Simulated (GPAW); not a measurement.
## Cost against accuracy in the optics of SrVS3 (model structure)

Aim: to see which settings the spectrum of SrVS3 (model structure) depends on, and what each costs. The structure is a model built here, which may or may not match a known phase. It was built so: All O replaced by S in the Pm-3m structure of SrVO3. The cell given below was relaxed beforehand with the unnamed code.

Main program and level: GPAW 26.7.0; DFT, PBE, plane-wave PAW (GPAW data sets), scalar-relativistic, RPA, optical limit.

This is a report of a sequence of runs, with most program output left out.

## 1. The structure

It takes space group Pm-3m (No. 221, cubic). The conventional cell has a = 4.686 Å, b = 4.686 Å, c = 4.686 Å, α = 90.00°, β = 90.00°, γ = 90.00°. Sr has 12 S at 3.31 Å nearest. V has 6 S at 2.34 Å nearest. Nearest to S lie 2 V at 2.34 Å and 4 Sr at 3.31 Å. All O replaced by S in the Pm-3m structure of SrVO3. Farther neighbours and most contacts between anions are not listed.

## 2. Ground state

First the ground state: is it a metal or has it a gap?

This step: DFT, PBE, plane-wave PAW (GPAW data sets), scalar-relativistic, ground state (GPAW 26.7.0).

File gs.py:

```python
from ase import Atoms
from ase.dft.bandgap import bandgap
from gpaw import GPAW, PW, FermiDirac

atoms = Atoms(['Sr', 'V', 'S', 'S', 'S'],
              cell=[[4.68639046, 0.00000000, 0.00000000],
                    [0.00000000, 4.68639046, 0.00000000],
                    [0.00000000, 0.00000000, 4.68639046]],
              scaled_positions=[[0.50000000, 0.50000000, 0.50000000],
                                [0.00000000, 0.00000000, 1.00000000],
                                [1.00000000, 1.00000000, 0.50000000],
                                [1.00000000, 0.50000000, 0.00000000],
                                [0.50000000, 0.00000000, 0.00000000]],
              pbc=[True, True, True])
atoms.set_initial_magnetic_moments([0.0, 2.0, 0.0, 0.0, 0.0])
atoms.calc = GPAW(mode=PW(400), xc='PBE', kpts={'size': (5, 5, 5), 'gamma': True},
                  occupations=FermiDirac(0.05), maxiter=150, txt='gs.txt')
print('energy (eV)', atoms.get_potential_energy())
print('Fermi level (eV)', atoms.calc.get_fermi_level())
print('valence electrons', atoms.calc.get_number_of_electrons())
print('gap (eV)', bandgap(atoms.calc, output=None)[0])
print('direct gap (eV)', bandgap(atoms.calc, direct=True, output=None)[0])
print('moments', atoms.get_magnetic_moments().round(3).tolist())
atoms.calc.write('gs.gpw')
```

Launch:

```console
$ OMP_NUM_THREADS=1 python gs.py
```

It took 20 s on 1 thread of Intel Xeon 6975P-C (Granite Rapids), shared host; peak memory 0.18 GiB.

Numbers from this step:

* energy: -28.27 eV
* Fermi energy: 6.447 eV
* electrons: 41
* site moments: 0.002, 0.723, -0.01, -0.01, -0.01 μB

There are states at the Fermi level within the smearing, so the occupations stay smeared and the carriers get a Drude term.

## 3. Bands for the response

At the fixed density, many empty bands are solved on the mesh of the response, since the spectrum sums over them.

This step: DFT, PBE, plane-wave PAW (GPAW data sets), scalar-relativistic, bands at fixed density (GPAW 26.7.0).

File nscf.py:

```python
from ase.dft.bandgap import bandgap
from gpaw import GPAW, FermiDirac

calc = GPAW('gs.gpw').fixed_density(kpts={'size': (8, 8, 8), 'gamma': True}, nbands=56, convergence={'bands': 50},
                                    occupations=FermiDirac(0.05), txt='nscf.txt')
print('gap (eV)', bandgap(calc, output=None)[0])
print('direct gap (eV)', bandgap(calc, direct=True, output=None)[0])
calc.write('full.gpw', mode='all')
```

Launch:

```console
$ OMP_NUM_THREADS=1 python nscf.py
```

It took 1.7 min on 1 thread; peak memory 0.3 GiB.

## 4. Dielectric function, RPA

Local fields let the induced charge screen the field inside the cell, which as a rule lowers ε, most along directions where the density is uneven.

This step: DFT, PBE, plane-wave PAW (GPAW data sets), scalar-relativistic, RPA, optical limit (GPAW 26.7.0).

File df.py:

```python
from gpaw.response.df import DielectricFunction

df = DielectricFunction('full.gpw', frequencies={'type': 'nonlinear', 'domega0': 0.03, 'omega2': 8},
                        ecut=50,
                        eta=0.1,
                        nbands=50,
                        rate=0.1,
                        txt='df.txt')
for direction in ['x']:
    df.get_dielectric_function(xc='RPA', direction=direction, filename=f'df_{direction}.csv')
```

Launch:

```console
$ OMP_NUM_THREADS=1 python df.py
```

It took 26 s on 1 thread; peak memory 0.44 GiB.

Sum at mesh points, not converged in k. Im ε, E ∥ x against photon energy; read off at these points:

| photon energy (eV) | Im ε, E ∥ x |
| --- | --- |
| 0.50 | 34.9 |
| 1.00 | 19.9 |
| 1.18 | 21.1 |
| 1.50 | 15.9 |
| 2.00 | 10.9 |
| 2.50 | 3.77 |
| 3.00 | 4.08 |
| 3.50 | 3.28 |
| 4.00 | 3.11 |
| 4.50 | 4.81 |
| 4.89 | 7.07 |
| 5.00 | 6.80 |
| 5.50 | 5.85 |
| 6.00 | 4.18 |
| 6.50 | 3.73 |
| 7.00 | 3.04 |
| 7.50 | 2.48 |
| 8.00 | 3.82 |
| 8.50 | 3.32 |
| 9.00 | 3.34 |
| 9.50 | 3.25 |
| 10.00 | 2.71 |
| 10.50 | 2.19 |
| 11.00 | 2.36 |
| 11.50 | 1.83 |
| 12.00 | 1.72 |
| 12.50 | 1.24 |
| 13.00 | 1.26 |
| 13.50 | 1.19 |
| 14.00 | 1.18 |
| 14.50 | 1.09 |
| 15.00 | 1.08 |
| 15.50 | 1.20 |
| 16.00 | 1.14 |
| 16.50 | 0.997 |
| 17.00 | 0.891 |
| 17.50 | 1.08 |
| 18.00 | 0.943 |

The Im ε, E ∥ x has a distinct peak at 4.89 eV. 

## 5. Carrier damping, 0.01 eV

The carriers' scattering rate is a typed number in the Drude term.

Edit df.py of step 4 so:

```diff
@@ -6,3 +6,3 @@
                         nbands=50,
-                        rate=0.1,
+                        rate=0.01,
                         txt='df.txt')
```

Launch:

```console
$ OMP_NUM_THREADS=1 python df.py
```

Run time: 27 s. Hardware: 1 thread; peak memory 0.45 GiB.

The Im ε has structure finer than the step of the table below, so its rows give means over 0.5 eV, whole bins alone (the curve runs from 0.305 to 18.3 eV). Peaks (eV: height): base run 4.89: 7.08; carrier damping, 0.01 eV 0.65: 22.3, 1.21: 19.8, 4.89: 7.06.

The runs together. Im ε against photon energy; means over each step:

```
photon energy (eV)  base run  carrier damping, 0.01 eV
               1.0      20.3                      17.7
               1.5      15.8                      15.1
               2.0      9.85                      9.55
               2.5      4.60                      4.45
               3.0      4.05                      3.96
               3.5      3.26                      3.21
               4.0      3.29                      3.25
               4.5      4.99                      4.97
               5.0      6.64                      6.62
               5.5      5.66                      5.65
               6.0      4.49                      4.48
               6.5      3.78                      3.77
               7.0      3.04                      3.03
               7.5      2.49                      2.49
               8.0      3.39                      3.39
               8.5      3.32                      3.32
               9.0      3.31                      3.31
               9.5      3.14                      3.13
              10.0      2.68                      2.68
              10.5      2.28                      2.28
              11.0      2.23                      2.23
              11.5      1.89                      1.88
              12.0      1.72                      1.72
              12.5      1.29                      1.29
              13.0      1.26                      1.26
              13.5      1.22                      1.22
              14.0      1.18                      1.18
              14.5      1.08                      1.08
              15.0      1.06                      1.05
              15.5      1.18                      1.18
              16.0      1.12                      1.12
              16.5     0.978                     0.978
              17.0     0.911                     0.911
              17.5      1.09                      1.09
              18.0     0.974                     0.974
```

## 6. Tetrahedron sum

Another way to do the sum over the zone.

Edit df.py of step 5 so:

```diff
@@ -6,3 +6,4 @@
                         nbands=50,
-                        rate=0.01,
+                        integrationmode='tetrahedron integration',
+                        rate=0.1,
                         txt='df.txt')
```

Launch:

```console
$ OMP_NUM_THREADS=1 python df.py
```

Elapsed: 33 s, on 1 thread; peak memory 0.45 GiB.

The tetrahedron sum gives smoother curves; where it departs from the point sum, at least one of the two isn't converged on this mesh.

The runs together. Table of Im ε by photon energy; read off at these points:

```
photon energy (eV)  base run  tetrahedron sum
               1.0      19.9             21.5
               1.2      21.1             20.1
               2.0      10.9             10.2
               3.0      4.08             3.98
               4.0      3.11             3.45
               5.0      6.80             6.54
               6.0      4.18             4.73
               7.0      3.04             3.01
               8.0      3.82             3.31
               9.0      3.34             3.25
              10.0      2.71             2.70
              11.0      2.36             2.23
              12.0      1.72             1.63
              13.0      1.26             1.25
              14.0      1.18             1.19
              15.0      1.08             1.05
              16.0      1.14             1.18
              17.0     0.891            0.933
              18.0     0.943            0.973
```

## 7. Coarser mesh, 4×4×4

The spectrum is a sum over the zone, so the mesh is the first thing to converge.

This step: DFT, PBE, plane-wave PAW (GPAW data sets), scalar-relativistic, bands at fixed density (GPAW 26.7.0).

Edit nscf.py of step 3 so:

```diff
@@ -3,3 +3,3 @@
 
-calc = GPAW('gs.gpw').fixed_density(kpts={'size': (8, 8, 8), 'gamma': True}, nbands=56, convergence={'bands': 50},
+calc = GPAW('gs.gpw').fixed_density(kpts={'size': (4, 4, 4), 'gamma': True}, nbands=56, convergence={'bands': 50},
                                     occupations=FermiDirac(0.05), txt='nscf.txt')
```

Launch:

```console
$ OMP_NUM_THREADS=1 python nscf.py
```

The job ended after 30 s (1 thread; peak memory 0.21 GiB).

## 8. Dielectric function on the coarser mesh, 4×4×4

This step: DFT, PBE, plane-wave PAW (GPAW data sets), scalar-relativistic, RPA, optical limit (GPAW 26.7.0).

Edit df.py of step 6 so:

```diff
@@ -6,3 +6,2 @@
                         nbands=50,
-                        integrationmode='tetrahedron integration',
                         rate=0.1,
```

Launch:

```console
$ OMP_NUM_THREADS=1 python df.py
```

Wall time 9.6 s (1 thread); peak memory 0.44 GiB.

The sum runs over mesh points 0.34 Å⁻¹ apart with no interpolation, so peaks are partly noise of the mesh, and the Drude plasma energy, a sum over the Fermi surface, isn't converged.

The Im ε has structure finer than the step of the table below, so its rows give means over 0.5 eV, whole bins alone (the curve runs from 0.305 to 18.3 eV). Peaks (eV: height): base run 4.89: 7.08; dielectric function on the coarser mesh, 4×4×4 1.14: 29.3, 1.59: 20.3, 2.82: 9.70, 4.61: 6.78.

The runs together. Im ε against photon energy; means over each step:

```
photon energy (eV)  base run  dielectric function on the coarser mesh, 4×4×4
               1.0      20.3                                            25.9
               1.5      15.8                                            17.9
               2.0      9.85                                            8.75
               2.5      4.60                                            5.12
               3.0      4.05                                            7.72
               3.5      3.26                                            3.09
               4.0      3.29                                            3.12
               4.5      4.99                                            5.98
               5.0      6.64                                            5.75
               5.5      5.66                                            3.88
               6.0      4.49                                            4.95
               6.5      3.78                                            3.85
               7.0      3.04                                            2.88
               7.5      2.49                                            2.83
               8.0      3.39                                            2.95
               8.5      3.32                                            3.32
               9.0      3.31                                            2.29
               9.5      3.14                                            3.04
              10.0      2.68                                            3.17
              10.5      2.28                                            2.32
              11.0      2.23                                            2.42
              11.5      1.89                                            1.46
              12.0      1.72                                            1.78
              12.5      1.29                                            1.20
              13.0      1.26                                            1.36
              13.5      1.22                                            1.06
              14.0      1.18                                            1.02
              14.5      1.08                                            1.15
              15.0      1.06                                            1.25
              15.5      1.18                                            1.12
              16.0      1.12                                           0.989
              16.5     0.978                                            1.09
              17.0     0.911                                           0.917
              17.5      1.09                                            1.05
              18.0     0.974                                           0.804
```

## 9. Summary of results

In words: The carriers' damping of 0.1 eV is typed, not computed; it shapes the response at the lowest energies. The magnetic state comes from one start and need not be the lowest. The curves end at 18 eV, about where the summed bands run out. In this version of GPAW the matrix elements of the optical limit are incomplete, which can lower ε − 1 by up to a tenth where first-row anions or d states rule, and shift it by more in d metals. GPAW's carrier term has the form −ωp²/(ω + i·rate)², which damps like twice the rate and fails at low energy, so the curves leave the lowest energies out. In the base run the sum runs over mesh points 0.17 Å⁻¹ apart with no interpolation, so peaks are partly noise of the mesh, and the Drude plasma energy, a sum over the Fermi surface, isn't converged.

[Machine, clock and banner lines and Python warnings are left out of the logs.]

[Logs are printed without paths, hosts, clocks, repeated set-up lines and the standing remarks that a program may print on its own settings, such as how far it seeks lower states.]

[Hosts, paths, dates, database ids (printed as entryN), source tags and the programs' standing remarks are cut or masked in the printed files.]
